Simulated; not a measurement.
# Monolayer H-MoS2: surface electronic structure, part 4 of 5

Wanted: the bands by layer, the work function or ionisation potential, and valence spectra of monolayer H-MoS2.

What experiments report for this system:
- Band energy, valence band maximum at K above that at Gamma: 0.16 eV (scanning tunnelling spectroscopy; monolayer grown on HOPG; 77 K; Difference of STS thresholds assigned to K and Gamma; monolayer on graphite). “Determination of band alignment in the single-layer MoS2/WSe2 heterojunction”, 2015, pmc:4518320.
- Spin–orbit splitting, valence band splitting at K: 144 meV (ARPES, EDC fit, hv=31 eV; MBE-grown epitaxial monolayer islands on graphene/Ir(111); 20 K; From a fit to the energy distribution curve at K; supported on graphene/Ir(111)). “Narrow photoluminescence peak of epitaxial MoS2 on graphene/Ir(111)”, 2018, arxiv:1809.01886.
- Spin–orbit splitting, valence band splitting at K: 150 meV (ARPES (earlier work); monolayer MoS2; rounded literature value quoted for comparison). Quoted in “Electronic Structure, Surface Doping, and Optical Response in Epitaxial WSe2 Thin Films”, 2016, arxiv:1603.06308.

DFT, PBE, plane-wave PAW, default files, scalar-relativistic (the session's first sound run).

So far. Step 4 (Layer-resolved bands, DOS and potential): The largest force component on a free atom is 0.126 eV/Å. The relaxation held a dispersion term that this run leaves out, so the two needn't agree; the term doesn't enter the levels.

## 7. With PBEsol

This step: DFT, PBEsol, plane-wave PAW, default files, scalar-relativistic.

System of this step: MoS2. The cell holds 3 atoms: 2 S and 1 Mo. Its edges and angles: a = 3.169 Å, b = 3.169 Å, c = 18.130 Å, α = 90.0°, β = 90.0°, γ = 120.0°. It derives from MoS2. How the cell was made: sheets cut from a layered crystal; 1 sheet. Regions: L1, 1 atom (1 S); L2, 1 atom (1 Mo); L3, 1 atom (1 S). Vacuum lies along c.

The run is repeated with PBEsol on the same cell, to see how much the levels hang on the functional.

The input, input.yaml:

```yaml
crystal:
  lattice:
    - [3.1690000002, 0.0, 0.0]
    - [-1.5845000001, 2.7444345048, 0.0]
    - [0.0, 0.0, 18.130296]
  atoms:
    - { symbol: S, position: [0.6666666667, 0.3333333333, 0.5861096553] }
    - { symbol: Mo, position: [0.3333333333, 0.6666666667, 0.5] }
    - { symbol: S, position: [0.6666666667, 0.3333333333, 0.4138903447] }
kpoints:
  mp_grid: { grid: [12, 12, 1] }
scf:
  occupations: { method: fermi_dirac, width: 0.02 }
  n_extra_bands: 8
hamiltonian:
  xc: pbesol
  pseudopotentials: { kind: paw }
output:
  forces: true
  write_potential: true
  volumetric_format: []
  eigenstates:
    kpoints:
      - [0.33333333, 0.33333333, 0.0]
      - [0.31666667, 0.31666667, 0.0]
      - [0.3, 0.3, 0.0]
      - [0.28333333, 0.28333333, 0.0]
      - [0.26666667, 0.26666667, 0.0]
      - [0.25, 0.25, 0.0]
      # [... 40 more points ...]
      - [0.36666667, 0.26666667, 0.0]
      - [0.35, 0.3, 0.0]
    e_range: [-8.0, 6.0]
    unfold:
      supercell_matrix: [[1, 0, 0], [0, 1, 0], [0, 0, 1]]
      layers:
        axis: 3
        edges: [0.193047, 0.435254, 0.456836, 0.543164, 0.564746, 0.806953]
```

Started as:

```sh
$ dft run input.yaml --threads 2 --pin off --max-ram 4096MiB --backend cpu --events-out ev --progress --plain --runs-dir out
```

Numbers of over 12 decimals in the logs are rounded to 6 here.

The log of the run:

```text
[...]
Crystal: 3 atoms, lattice volume = 157.681 Å³
Basis set: ecut = 420 eV, 3061 PW (Γ), exchange–correlation on 48×48×250 points (8 copies of the dense FFT grid, shifted against one another)
Bands: 21, of which v1, the nominal top of the filled ones, is band 13 counted from 1 (12 counted from 0)
Symmetry: 12 space group operations
[...]
k-points: 19 of 144 (time reversal used)
[...]
SCF iter   1: F=—  HF=-6670.128618 eV  |F-HF|=—  |Δ(HF+E_count)|=         —  Δρ=4.19e-3  dr2=3.26e-2  ethr=1.77e-3  ⟨swp⟩=9.4  Hψ=2707  notcnv=0  defer=1
[...]
SCF iter   8: F=-6670.131642 eV  HF=-6670.131642 eV  |F-HF|=3.06e-9  |Δ(HF+E_count)|=   1.52e-8  Δρ=7.05e-7  dr2=6.48e-10  ethr=4.26e-11  ⟨swp⟩=9.9  Hψ=2602  notcnv=0
SCF 1 converged in 8 iterations: F = -6670.131642 eV  dr2 = 6.48e-10
[...]
SCF converged after 8 iterations
[...]
Free energy (F): -6670.131642 eV
[...]
Internal energy: -6670.131642 eV  (E = F + TS)
E sigma→0 (E₀):  -6670.131642 eV
Fermi energy:    0.353860 eV
[...]
--- Forces (eV/Å), atoms counted from 1 ---
  atom   1  S      0.00000000     0.00000000    -0.23933456
  atom   2  Mo     0.00000000     0.00000000    -0.00000000
  atom   3  S      0.00000000     0.00000000     0.23933456
  max |Σ_I F_I| component: 9.71e-17 eV/Å
--- Band table (eV; the first three rows and the last of 19) ---
  k-point 0: bands = [... 9 lower, -2.2857, -1.9808, -1.9808, -0.5207, 2.3105, 2.3105, 2.5788, 2.5788, ... 4 higher]
  k-point 1: bands = [... 9 lower, -2.7762, -2.1476, -1.6493, -0.5698, 2.1674, 2.2864, 2.4586, 2.4941, ... 4 higher]
  k-point 2: bands = [... 9 lower, -2.6916, -2.5398, -1.5576, -0.8000, 1.8275, 2.1036, 2.1802, 2.9137, ... 4 higher]
  k-point 18: bands = [... 9 lower, -4.0414, -3.3965, -2.6378, -0.5104, 1.2107, 2.5486, 3.1068, 4.4521, ... 4 higher]
```

It took 9.4 s on 2 threads of Arm Neoverse V2, shared host; peak memory 0.39 GiB.

This step gave:

```yaml
free_energy: -6670.1316 eV
fermi_energy: 0.3539 eV
symmetry_operations: 12
gap_on_the_k_mesh: 1.721 eV
ionisation_potential_upper_face: 5.989 eV
upper_vacuum_level_less_the_lowest_empty_level_kohn_sham_affinity: 4.268 eV
ionisation_potential_lower_face: 5.989 eV
```

A(k,E), total over k along the path and E. Zero: valence-band maximum.

Ten even steps from '_' (0.02 eV⁻¹) to '@' (5.89 eV⁻¹), each cell a mean:
```
____________..::..________________::::::..::--------..______
::--::..________..::..........::::..__::::__________::++--::
::::--====--::....--##@@@@@@%%++::::::____..::::::::::..::::
____..::--::==++**++--..__..::==++++==++++==--::::::::______
::::::....::::::..________________....______________..::::::
____________________________________________________________
____________________________________________________________
____________________________________________________________
::::..__________..::::::::::::::..________________..::::::::
____..::::::::----..____________..::::____::----::....______
________::----::::::::::..::::::::--::==++==::::::__________
____..::..__________::==**==--..__..====--::::..::--..______
::::..____::::::====----..::----++--________........--::::::
..____..::____::::--==++++++==--....::::..__________........
::--++==::::--------::______..----..____::::::::::::::==--::
------------==--::______________::====....__________....::--
--..____..::..______________________::==--::::::::::::..::--
--..__..::______________________________..::::::::..____..--
..--++==::::::::::..__________..::::::::..____....::--++--..
::..______________..::::::::::..________..::::::::::::....::
____________________________________________________________
____________________________________________________________
```
Columns: k along the path (Å⁻¹) from 0 to 3.13; rows upwards: E (eV) from -6.84 to 4.11.

Peaks of A(k,E) at the labelled points: for each region the eleven nearest the zero at most, each over 6 % of that point's highest, and the highest may be left out; weight and spread sum the levels within three half widths or 0.3 eV, so near peaks share levels. Peaks of the spectral function, the first 40 of 81 rows:

| point | weight on | E (eV) | A (1/eV) | weight near the peak | rms spread of levels (eV) |
| --- | --- | --- | --- | --- | --- |
| K | total | -5.46 | 4.022 | 1 | 0 |
| K | total | -4.64 | 4.112 | 1 | 0 |
| K | total | -4.12 | 4.18 | 1 | 0 |
| K | total | -3.54 | 4.145 | 1 | 0 |
| K | total | -2.9 | 4.062 | 1 | 0 |
| K | total | -2.14 | 4.016 | 1 | 0 |
| K | total | 0 | 3.996 | 1 | 0 |
| K | total | 1.72 | 4.011 | 1 | 0 |
| K | total | 3.06 | 4.071 | 1 | 0 |
| K | total | 3.62 | 4.053 | 1 | 0 |
| K | top | -5.46 | 0.967 | 0.239 | 0 |
| K | top | -4.64 | 1.333 | 0.326 | 0 |
| K | top | -4.12 | 1.183 | 0.282 | 0 |
| K | top | -3.54 | 1.059 | 0.253 | 0 |
| K | top | -2.9 | 1.583 | 0.394 | 0 |
| K | top | -2.14 | 1.141 | 0.283 | 0 |
| K | top | 0 | 0.381 | 0.095 | 0 |
| K | top | 1.72 | 0.192 | 0.046 | 0 |
| K | top | 3.06 | 0.989 | 0.247 | 0 |
| K | top | 3.62 | 0.473 | 0.114 | 0 |
| K | middle | -5.46 | 1.178 | 0.294 | 0 |
| K | middle | -4.64 | 0.543 | 0.126 | 0 |
| K | middle | -4.12 | 1.055 | 0.253 | 0 |
| K | middle | -3.54 | 1.694 | 0.419 | 0 |
| K | middle | -2.9 | 0.299 | 0.064 | 0 |
| K | middle | -2.14 | 1.201 | 0.301 | 0 |
| K | middle | 0 | 3.01 | 0.755 | 0 |
| K | middle | 1.72 | 3.017 | 0.754 | 0 |
| K | middle | 3.06 | 1.877 | 0.455 | 0 |
| K | middle | 3.62 | 2.737 | 0.68 | 0 |
| Γ | total | -5.66 | 3.989 | 1 | 0 |
| Γ | total | -2.6 | 8.036 | 2 | 0 |
| Γ | total | -1.78 | 4.58 | 1 | 0 |
| Γ | total | -1.48 | 8.247 | 3 | 0.144 |
| Γ | total | -0.02 | 4.015 | 1 | 0 |
| Γ | total | 2.82 | 8.628 | 4 | 0.134 |
| Γ | total | 3.08 | 8.62 | 4 | 0.134 |
| Γ | top | -5.66 | 0.844 | 0.212 | 0 |
| Γ | top | -2.6 | 0.909 | 0.223 | 0 |
| Γ | top | -1.78 | 1.352 | 0.314 | 0 |

From the valence-band maximum. The planar mean, electrostatic potential by z:

| z (Å) | planar mean, electrostatic potential (eV) |
| --- | --- |
| 0.0 | 5.99 |
| 0.5 | 5.99 |
| 1.0 | 5.99 |
| 1.5 | 5.99 |
| 2.0 | 5.99 |
| 2.5 | 5.99 |
| 3.0 | 5.99 |
| 3.5 | 5.99 |
| 4.0 | 5.99 |
| 4.5 | 5.98 |
| 5.0 | 5.97 |
| 5.5 | 5.90 |
| 6.0 | 5.54 |
| 6.5 | 3.79 |
| 7.0 | -3.36 |
| 7.5 | -7.64 |
| 8.0 | -6.72 |
| 8.5 | -10.2 |
| 9.0 | -18.3 |
| 9.5 | -13.0 |
| 10.0 | -6.16 |
| 10.5 | -7.79 |
| 11.0 | -5.31 |
| 11.5 | 2.60 |
| 12.0 | 5.31 |
| 12.5 | 5.85 |
| 13.0 | 5.96 |
| 13.5 | 5.98 |
| 14.0 | 5.99 |
| 14.5 | 5.99 |
| 15.0 | 5.99 |
| 15.5 | 5.99 |
| 16.0 | 5.99 |
| 16.5 | 5.99 |
| 17.0 | 5.99 |
| 17.5 | 5.99 |

Levels are drawn here with a half width of 0.08 eV, so heights of A(k,E) don't compare between steps with other widths.

Side by side:

| quantity | this run | base run | difference |
| --- | --- | --- | --- |
| ionisation potential, upper face (eV) | 5.9892 | 5.947 | 0.0422 |
| upper vacuum level less the lowest empty level (Kohn–Sham affinity) (eV) | 4.2681 | 4.2271 | 0.0410 |
| gap on the k-mesh (eV) | 1.7211 | 1.7200 | 0.00111 |

One result that differs is the upper vacuum level less the lowest empty level (Kohn–Sham affinity), 4.27 eV against 4.23 eV.

## 8. Spin texture

This step: DFT, PBE, plane-wave PAW, default files, with spin-orbit coupling.

With spinors each state has a spin direction, which spin-resolved photoemission measures; a small grid round the zone centre shows its winding.

The input, input.yaml:

```yaml
crystal:
  lattice:
    - [3.1690000002, 0.0, 0.0]
    - [-1.5845000001, 2.7444345048, 0.0]
    - [0.0, 0.0, 18.130296]
  atoms:
    - { symbol: S, position: [0.6666666667, 0.3333333333, 0.5861096553] }
    - { symbol: Mo, position: [0.3333333333, 0.6666666667, 0.5] }
    - { symbol: S, position: [0.6666666667, 0.3333333333, 0.4138903447] }
kpoints:
  mp_grid: { grid: [12, 12, 1] }
  band_path:
    path:
      - [-0.1260905, -0.0461523, 0.0]
      - [-0.0945679, -0.0619136, 0.0]
      - [-0.0630453, -0.077675, 0.0]
      - [-0.0315226, -0.0934363, 0.0]
      - [0.0, -0.1091976, 0.0]
      - [0.0315226, -0.1249589, 0.0]
      # [... 73 more points ...]
      - [0.0945679, 0.0619136, 0.0]
      - [0.1260905, 0.0461523, 0.0]
    npoints: 1
scf:
  occupations: { method: fermi_dirac, width: 0.02 }
  n_extra_bands: 16
hamiltonian:
  xc: pbe
  pseudopotentials: { kind: paw_fr }
output:
  forces: true
  write_potential: true
  volumetric_format: []
  fatbands: true
magnetization:
  noncollinear: true
  spin_orbit: true
```

The log of the run:

```text
[...]
Crystal: 3 atoms, lattice volume = 157.681 Å³
Basis set: ecut = 420 eV, 3061 PW (Γ), exchange–correlation on 48×48×250 points (8 copies of the dense FFT grid, shifted against one another)
Bands: 42, of which v1, the nominal top of the filled ones, is band 26 counted from 1 (25 counted from 0)
Symmetry: 12 space group operations + 12 with time reversal
[...]
k-points: 19 of 144 (time reversal used)
Projection manifold: j_resolved (fully-relativistic pseudo-atomic orbitals)
[...]
SCF iter   1: F=—  HF=-6765.456406 eV  |F-HF|=—  |Δ(HF+E_count)|=         —  Δρ=5.19e-2  dr2=6.54e0  dr2_m=0.00e0 (ungated)  ethr=3.10e-3  |M|=0.00e0 ∫|m|=0.00e0 μB  |m|>n=0.0e0 m-floor=0.0e0 τ_xc=0.0e0  β_m=0.30  ⟨swp⟩=11.7  Hψ=5537  notcnv=0  defer=44
[...]
SCF iter   9: F=-6763.991430 eV  HF=-6763.991430 eV  |F-HF|=7.13e-10  |Δ(HF+E_count)|=   2.17e-9  Δρ=1.30e-6  dr2=1.85e-9  dr2_m=0.00e0 (ungated)  ethr=3.85e-10  |M|=0.00e0 ∫|m|=0.00e0 μB  |m|>n=0.0e0 m-floor=0.0e0 τ_xc=0.0e0  ⟨swp⟩=22.2  Hψ=7166  notcnv=0
SCF 1 converged in 9 iterations: F = -6763.991430 eV  dr2 = 1.85e-9
[...]
SCF converged after 9 iterations
Magnetization: |M| = 0.0000 μB,  M = (+0.0000, +0.0000, +0.0000) μB
Absolute magnetization: 0.0000 μB (∫|m|)
  site 0: m = (+0.0000, +0.0000, +0.0000) μB, |m| = 0.0000 μB  (R = 0.99 Å)
  site 1: m = (+0.0000, +0.0000, +0.0000) μB, |m| = 0.0000 μB  (R = 0.99 Å)
  site 2: m = (+0.0000, +0.0000, +0.0000) μB, |m| = 0.0000 μB  (R = 0.99 Å)
Free energy (F): -6763.991430 eV
[...]
Internal energy: -6763.991430 eV  (E = F + TS)
E sigma→0 (E₀):  -6763.991430 eV
Fermi energy:    0.435200 eV
[...]
--- Forces (eV/Å), atoms counted from 1 ---
  atom   1  S      0.00000000     0.00000000     0.12732274
  atom   2  Mo    -0.00000000     0.00000000    -0.00000000
  atom   3  S      0.00000000     0.00000000    -0.12732274
  max |Σ_I F_I| component: 9.02e-17 eV/Å
--- Band table (eV; the first three rows and the last of 19) ---
  k-point 0: bands = [... 22 lower, -1.8929, -1.8929, -0.4634, -0.4634, 2.3155, 2.3155, 2.3953, 2.3953, ... 12 higher]
  k-point 1: bands = [... 22 lower, -1.6095, -1.6095, -0.5128, -0.5128, 2.2130, 2.2130, 2.3277, 2.3277, ... 12 higher]
  k-point 2: bands = [... 22 lower, -1.5217, -1.5217, -0.7419, -0.7419, 1.8706, 1.8706, 2.1656, 2.1656, ... 12 higher]
  k-point 18: bands = [... 22 lower, -2.6171, -2.5936, -0.5276, -0.3796, 1.2619, 1.2649, 2.6093, 2.6414, ... 12 higher]
```

Run time: 70 s. Hardware: 2 threads; peak memory 0.81 GiB; 2.3 min of CPU time.

This step gave:

| Item | Value |
| --- | --- |
| free energy | -6763.9914 eV |
| Fermi energy | 0.4352 eV |
| gap on the k-mesh | 1.642 eV |
| ionisation potential, upper face | 5.871 eV |
| upper vacuum level less the lowest empty level (Kohn–Sham affinity) | 4.230 eV |
| ionisation potential, lower face | 5.871 eV |

Band 23 along the map's middle row and column:

| kx (1/Å) | ky (1/Å) | E (eV) | <σx> | <σy> | <σz> |
| --- | --- | --- | --- | --- | --- |
| 0.00 | -0.25 | -1.16 | 0.17 | 0.43 | -0.88 |
| -0.25 | 0.00 | -1.14 | 0.00 | 0.00 | 1.00 |
| 0.25 | 0.00 | -1.14 | 0.00 | 0.00 | -1.00 |
| 0.00 | 0.25 | -1.16 | 0.09 | -0.92 | 0.36 |

Over the map, band 23 has a mean tangential spin of +0.00, a mean radial spin of -0.03 and a mean |σz| of 0.98, mostly out of the plane. Bands are counted by energy, so a crossing mixes characters, and in degenerate pairs only the sum is defined.

(Part 4 of 5 ends here.)

[Logs are printed without paths, hosts, clocks, repeated set-up lines and the standing remarks that a program may print on its own settings, such as how far it seeks lower states.]

[Hosts, paths, dates, database ids (printed as entryN), source tags and the programs' standing remarks are cut or masked in the printed files.]

[Maps of the electrostatic potential energy from the program leave out the sawtooth potential of an applied field or a dipole correction, so their vacuum need not be flat; work functions include it.]
